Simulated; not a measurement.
# Preparing LaNbO4 (I4_1/a) as a host crystal, part 3 of 4

Before any defect goes in: LaNbO4 (I4_1/a) at rest, and how it screens a charge.

Plane-wave PAW DFT, LDA; relaxation of the host's cell and atoms (the session's first sound run).

So far. Step 3 (Dielectric tensors of the host): The principal values of the electronic dielectric tensor are 4.71, 4.92 and 4.92. The principal values of the static dielectric tensor are 14.73, 22.11 and 22.11.

### 6. Defect free supercell relaxed from its symmetric sites

This cell, the one that will hold the defects, is built from the relaxed host. Its coarser k-points can move the atoms a little, so it is relaxed from the symmetric sites, as the reference for the test of stability.

This step: plane-wave PAW DFT, LDA; relaxation of the defect-free supercell from its symmetric sites.

Contents of pristine.symmetric/input.yaml:

```yaml
crystal:
  lattice:
    - [5.3268257964, 5.3268257964, 0.0]
    - [-5.3268257964, 5.3268257964, 0.0]
    - [0.0, 0.0, 11.3148860869]
  atoms:
    - { symbol: La, position: [0.0, 0.0, 0.0] }
    - { symbol: La, position: [0.0, 0.5, 0.5] }
    - { symbol: La, position: [0.5, 0.0, 0.5] }
    - { symbol: La, position: [0.5, 0.5, 0.0] }
    - { symbol: La, position: [0.25, 0.25, 0.25] }
    - { symbol: La, position: [0.25, 0.75, 0.75] }
    - { symbol: La, position: [0.75, 0.25, 0.75] }
    - { symbol: La, position: [0.75, 0.75, 0.25] }
    - { symbol: Nb, position: [0.0, 0.0, 0.5] }
    - { symbol: Nb, position: [0.0, 0.5, 0.0] }
    - { symbol: Nb, position: [0.5, 0.0, 0.0] }
    - { symbol: Nb, position: [0.5, 0.5, 0.5] }
    - { symbol: Nb, position: [0.25, 0.25, 0.75] }
    - { symbol: Nb, position: [0.25, 0.75, 0.25] }
    - { symbol: Nb, position: [0.75, 0.25, 0.25] }
    - { symbol: Nb, position: [0.75, 0.75, 0.75] }
    - { symbol: O, position: [0.2047196796, 0.0356139733, 0.4112414399] }
    - { symbol: O, position: [0.2047196796, 0.5356139733, 0.9112414399] }
    - { symbol: O, position: [0.7047196796, 0.0356139733, 0.9112414399] }
    - { symbol: O, position: [0.7047196796, 0.5356139733, 0.4112414399] }
    - { symbol: O, position: [0.2143860267, 0.4547196796, 0.6612414399] }
    - { symbol: O, position: [0.2143860267, 0.9547196796, 0.1612414399] }
    - { symbol: O, position: [0.7143860267, 0.4547196796, 0.1612414399] }
    - { symbol: O, position: [0.7143860267, 0.9547196796, 0.6612414399] }
    - { symbol: O, position: [0.2856139733, 0.0452803204, 0.6612414399] }
    - { symbol: O, position: [0.2856139733, 0.5452803204, 0.1612414399] }
    - { symbol: O, position: [0.7856139733, 0.0452803204, 0.1612414399] }
    - { symbol: O, position: [0.7856139733, 0.5452803204, 0.6612414399] }
    - { symbol: O, position: [0.2952803204, 0.4643860267, 0.4112414399] }
    - { symbol: O, position: [0.2952803204, 0.9643860267, 0.9112414399] }
    - { symbol: O, position: [0.7952803204, 0.4643860267, 0.9112414399] }
    - { symbol: O, position: [0.7952803204, 0.9643860267, 0.4112414399] }
    - { symbol: O, position: [0.4547196796, 0.2856139733, 0.8387585601] }
    - { symbol: O, position: [0.4547196796, 0.7856139733, 0.3387585601] }
    - { symbol: O, position: [0.9547196796, 0.2856139733, 0.3387585601] }
    - { symbol: O, position: [0.9547196796, 0.7856139733, 0.8387585601] }
    - { symbol: O, position: [0.4643860267, 0.2047196796, 0.0887585601] }
    - { symbol: O, position: [0.4643860267, 0.7047196796, 0.5887585601] }
    - { symbol: O, position: [0.9643860267, 0.2047196796, 0.5887585601] }
    - { symbol: O, position: [0.9643860267, 0.7047196796, 0.0887585601] }
    - { symbol: O, position: [0.0356139733, 0.2952803204, 0.0887585601] }
    - { symbol: O, position: [0.0356139733, 0.7952803204, 0.5887585601] }
    - { symbol: O, position: [0.5356139733, 0.2952803204, 0.5887585601] }
    - { symbol: O, position: [0.5356139733, 0.7952803204, 0.0887585601] }
    - { symbol: O, position: [0.0452803204, 0.2143860267, 0.8387585601] }
    - { symbol: O, position: [0.0452803204, 0.7143860267, 0.3387585601] }
    - { symbol: O, position: [0.5452803204, 0.2143860267, 0.3387585601] }
    - { symbol: O, position: [0.5452803204, 0.7143860267, 0.8387585601] }
basis:
  ecutwfc: 700
  xc_grid: 2
hamiltonian:
  xc: lda
kpoints:
  mp_grid: { grid: [1, 1, 1] }
scf:
  occupations: { method: fermi_dirac, width: 0.01 }
  max_iter: 80
output:
  forces: true
relax:
  f_tol: 0.01
  max_steps: 60
  escape_saddle: false
checkpoint:
  write: "../pristine.symmetric.run"
  compress: false
  write_wavefunctions: false
  write_every: 100000
```

Launch:

```console
> dft run input.yaml --threads 4 --pin off --max-ram 7536MiB --backend cpu --events-out ev --progress --plain --runs-dir out
```

Numbers of over 12 decimals in the logs are rounded to 6 here.

What it wrote:

```text
[...]
Crystal: 48 atoms, lattice volume = 642.121 Å³
Basis set: ecut = 700 eV, 27045 PW (Γ), exchange–correlation on 144×144×200 points (8 copies of the dense FFT grid, shifted against one another)
Bands: 240, of which v1, the nominal top of the filled ones, is band 192 counted from 1 (191 counted from 0)
Symmetry: 32 space group operations
[...]
k-points: 1
[...]
SCF iter   1: F=—  HF=-101990.549929 eV  |F-HF|=—  |Δ(HF+E_count)|=         —  Δρ=1.64e-2  dr2=1.55e0  ethr=1.77e-3  ⟨swp⟩=8.0  Hψ=1002  notcnv=0  defer=1
[...]
SCF iter   7: F=-101990.190612 eV  HF=-101990.190612 eV  |F-HF|=4.30e-8  |Δ(HF+E_count)|=   5.57e-7  Δρ=4.13e-6  dr2=1.23e-7  ethr=6.51e-10  ⟨swp⟩=3.0  Hψ=620  notcnv=0
SCF 1 converged in 7 iterations: F = -101990.190612 eV  dr2 = 1.23e-7
[...]
relax step   1: F+E_penalty+E_count = -101990.19061238 eV  Δ(F+E_penalty+E_count) = +0.000e0 eV  max|allowed force component| = 9.795e-2 eV/Å  Δτ_max = 0.0000 Å  (7 SCF iters, dr2 threshold 2.50e-6 eV, accepted)
[...]
relax step   2: F+E_penalty+E_count = -101990.23680055 eV  Δ(F+E_penalty+E_count) = -4.619e-2 eV  max|allowed force component| = 1.047e-1 eV/Å  Δτ_max = 0.0341 Å  (6 SCF iters, dr2 threshold 6.00e-7 eV, accepted)
relax step   3: F+E_penalty+E_count = -101990.24124864 eV  Δ(F+E_penalty+E_count) = -4.448e-3 eV  max|allowed force component| = 6.854e-2 eV/Å  Δτ_max = 0.0061 Å  (6 SCF iters, dr2 threshold 6.85e-7 eV, accepted)
relax step   4: F+E_penalty+E_count = -101990.24507633 eV  Δ(F+E_penalty+E_count) = -3.828e-3 eV  max|allowed force component| = 5.857e-3 eV/Å  Δτ_max = 0.0031 Å  (5 SCF iters, dr2 threshold 2.02e-6 eV, accepted)
[...]
SCF iter   3: F=-101990.245076 eV  HF=-101990.245076 eV  |F-HF|=6.25e-8  |Δ(HF+E_count)|=   3.13e-9  Δρ=3.33e-6  dr2=7.22e-8  ethr=2.60e-11  ⟨swp⟩=4.0  Hψ=724  notcnv=0
SCF 5 converged in 3 iterations: F = -101990.245076 eV  dr2 = 7.22e-8
relax step   5: F+E_penalty+E_count = -101990.24507634 eV  Δ(F+E_penalty+E_count) = -1.397e-9 eV  max|allowed force component| = 5.811e-3 eV/Å  Δτ_max = 0.0000 Å  (3 SCF iters, accepted)
SCF converged after 3 iterations
Free energy (F): -101990.245076 eV
[...]
Internal energy: -101990.245076 eV  (E = F + TS)
E sigma→0 (E₀):  -101990.245076 eV
Fermi energy:    11.084643 eV
[...]
--- Forces (eV/Å), atoms counted from 1 ---
  atom   1  La     0.00000000     0.00000000     0.00000000
  atom   2  La     0.00000000     0.00000000     0.00000000
  atom   3  La     0.00000000     0.00000000    -0.00000000
  atom   4  La     0.00000000     0.00000000     0.00000000
  atom   5  La     0.00000000     0.00000000     0.00000000
  atom   6  La     0.00000000     0.00000000     0.00000000
  atom   7  La     0.00000000     0.00000000     0.00000000
  atom   8  La     0.00000000     0.00000000    -0.00000000
  atom   9  Nb    -0.00000000     0.00000000    -0.00000000
  atom  10  Nb     0.00000000     0.00000000    -0.00000000
  atom  11  Nb    -0.00000000     0.00000000     0.00000000
  atom  12  Nb    -0.00000000     0.00000000     0.00000000
  atom  13  Nb    -0.00000000    -0.00000000     0.00000000
  atom  14  Nb    -0.00000000     0.00000000    -0.00000000
  atom  15  Nb    -0.00000000     0.00000000    -0.00000000
  atom  16  Nb    -0.00000000     0.00000000     0.00000000
  atom  17  O      0.00581066     0.00236101     0.00397864
  atom  18  O      0.00581066     0.00236101     0.00397864
  atom  19  O      0.00581066     0.00236101     0.00397864
  atom  20  O      0.00581066     0.00236101     0.00397864
  atom  21  O     -0.00236101     0.00581066     0.00397864
  atom  22  O     -0.00236101     0.00581066     0.00397864
  atom  23  O     -0.00236101     0.00581066     0.00397864
  atom  24  O     -0.00236101     0.00581066     0.00397864
  atom  25  O      0.00236101    -0.00581066     0.00397864
  atom  26  O      0.00236101    -0.00581066     0.00397864
  atom  27  O      0.00236101    -0.00581066     0.00397864
  atom  28  O      0.00236101    -0.00581066     0.00397864
  atom  29  O     -0.00581066    -0.00236101     0.00397864
  atom  30  O     -0.00581066    -0.00236101     0.00397864
  atom  31  O     -0.00581066    -0.00236101     0.00397864
  atom  32  O     -0.00581066    -0.00236101     0.00397864
  atom  33  O      0.00581066     0.00236101    -0.00397864
  atom  34  O      0.00581066     0.00236101    -0.00397864
  atom  35  O      0.00581066     0.00236101    -0.00397864
  atom  36  O      0.00581066     0.00236101    -0.00397864
  atom  37  O     -0.00236101     0.00581066    -0.00397864
  atom  38  O     -0.00236101     0.00581066    -0.00397864
  atom  39  O     -0.00236101     0.00581066    -0.00397864
  atom  40  O     -0.00236101     0.00581066    -0.00397864
  atom  41  O      0.00236101    -0.00581066    -0.00397864
  atom  42  O      0.00236101    -0.00581066    -0.00397864
  atom  43  O      0.00236101    -0.00581066    -0.00397864
  atom  44  O      0.00236101    -0.00581066    -0.00397864
  atom  45  O     -0.00581066    -0.00236101    -0.00397864
  atom  46  O     -0.00581066    -0.00236101    -0.00397864
  atom  47  O     -0.00581066    -0.00236101    -0.00397864
  atom  48  O     -0.00581066    -0.00236101    -0.00397864
  max |Σ_I F_I| component: 5.20e-18 eV/Å
--- Relaxed structure (5 steps of the walk, 5 accepted, 0 SCFs on fresh bases) ---
  F+E_penalty+E_count = -101990.24507634 eV   max|allowed force component| = 5.811e-3 eV/Å
  atoms:
    - { symbol: La, position: [-1.664332916722489e-19, -1.588006821178529e-19, 0] }
    - { symbol: La, position: [0.0, 0.5, 0.5] }
    - { symbol: La, position: [0.5, 0.0, 0.5] }
    - { symbol: La, position: [0.5, 0.5, 0] }
    - { symbol: La, position: [0.25, 0.25, 0.25] }
    - { symbol: La, position: [0.25, 0.75, 0.750000] }
    - { symbol: La, position: [0.75, 0.25, 0.750000] }
    - { symbol: La, position: [0.75, 0.75, 0.25] }
    - { symbol: Nb, position: [-1.6643329167224892e-19, -1.5880068211785278e-19, 0.5] }
    - { symbol: Nb, position: [0.0, 0.5, 0] }
    - { symbol: Nb, position: [0.5, 0.0, 0] }
    - { symbol: Nb, position: [0.5, 0.5, 0.5] }
    - { symbol: Nb, position: [0.25, 0.25, 0.750000] }
    - { symbol: Nb, position: [0.25, 0.75, 0.25] }
    - { symbol: Nb, position: [0.75, 0.25, 0.25] }
    - { symbol: Nb, position: [0.75, 0.75, 0.750000] }
    - { symbol: O, position: [0.204814, 0.039122, 0.412842] }
    - { symbol: O, position: [0.204814, 0.539122, 0.912842] }
    - { symbol: O, position: [0.704814, 0.039122, 0.912842] }
    - { symbol: O, position: [0.704814, 0.539122, 0.412842] }
    - { symbol: O, position: [0.210878, 0.454814, 0.662842] }
    - { symbol: O, position: [0.210878, 0.954814, 0.162842] }
    - { symbol: O, position: [0.710878, 0.454814, 0.162842] }
    - { symbol: O, position: [0.710878, 0.954814, 0.662842] }
    - { symbol: O, position: [0.289122, 0.045186, 0.662842] }
    - { symbol: O, position: [0.289122, 0.545186, 0.162842] }
    - { symbol: O, position: [0.789122, 0.045186, 0.162842] }
    - { symbol: O, position: [0.789122, 0.545186, 0.662842] }
    - { symbol: O, position: [0.295186, 0.460878, 0.412842] }
    - { symbol: O, position: [0.295186, 0.960878, 0.912842] }
    - { symbol: O, position: [0.795186, 0.460878, 0.912842] }
    - { symbol: O, position: [0.795186, 0.960878, 0.412842] }
    - { symbol: O, position: [0.454814, 0.289122, 0.837158] }
    - { symbol: O, position: [0.454814, 0.789122, 0.337158] }
    - { symbol: O, position: [0.954814, 0.289122, 0.337158] }
    - { symbol: O, position: [0.954814, 0.789122, 0.837158] }
    - { symbol: O, position: [0.460878, 0.204814, 0.087158] }
    - { symbol: O, position: [0.460878, 0.704814, 0.587158] }
    - { symbol: O, position: [0.960878, 0.204814, 0.587158] }
    - { symbol: O, position: [0.960878, 0.704814, 0.087158] }
    - { symbol: O, position: [0.039122, 0.295186, 0.087158] }
    - { symbol: O, position: [0.039122, 0.795186, 0.587158] }
    - { symbol: O, position: [0.539122, 0.295186, 0.587158] }
    - { symbol: O, position: [0.539122, 0.795186, 0.087158] }
    - { symbol: O, position: [0.045186, 0.210878, 0.837158] }
    - { symbol: O, position: [0.045186, 0.710878, 0.337158] }
    - { symbol: O, position: [0.545186, 0.210878, 0.337158] }
    - { symbol: O, position: [0.545186, 0.710878, 0.837158] }
```

Elapsed: 24 s, on 4 threads of Intel Xeon Platinum 8259CL at 2.50GHz (Skylake/Cascade Lake), shared host; peak memory 1.5 GiB; 82 s of CPU time.

Relaxation path:

| step | energy less that of the first step (eV) | largest force component (eV/Å) |
| --- | --- | --- |
| 1 | 0.0000 | 0.0979 |
| 2 | -0.0462 | 0.1047 |
| 3 | -0.0506 | 0.0685 |
| 4 | -0.0545 | 0.0059 |
| 5 | -0.0545 | 0.0058 |

The run keeps the 32 symmetry operations that it works with, so distortions that break them were not tested.

The atoms that moved most (Å):

| atom | dx | dy | dz | length |
| --- | --- | --- | --- | --- |
| O36 | -0.018 | 0.019 | -0.018 | 0.032 |
| O32 | 0.018 | -0.019 | 0.018 | 0.032 |
| O48 | 0.018 | -0.019 | -0.018 | 0.032 |
| O29 | 0.018 | -0.019 | 0.018 | 0.032 |
| O46 | 0.018 | -0.019 | -0.018 | 0.032 |
| O17 | -0.018 | 0.019 | 0.018 | 0.032 |
| O21 | -0.019 | -0.018 | 0.018 | 0.032 |
| O40 | -0.019 | -0.018 | -0.018 | 0.032 |

The relaxation ends 1.1 meV an atom lower, with a largest force component of 0.0058 eV/Å.

(Part 3 of 4 ends here.)

[Logs are printed without paths, hosts, clocks, repeated set-up lines and the standing remarks that a program may print on its own settings, such as how far it seeks lower states.]

[Hosts, paths, dates, database ids (printed as entryN), source tags and the programs' standing remarks are cut or masked in the printed files.]

[Runs of the host that timed out are not shown.]

[For some hosts the program warned that the k-mesh of the response run may be too coarse for force constants and the static dielectric constant; such warnings are not always shown.]
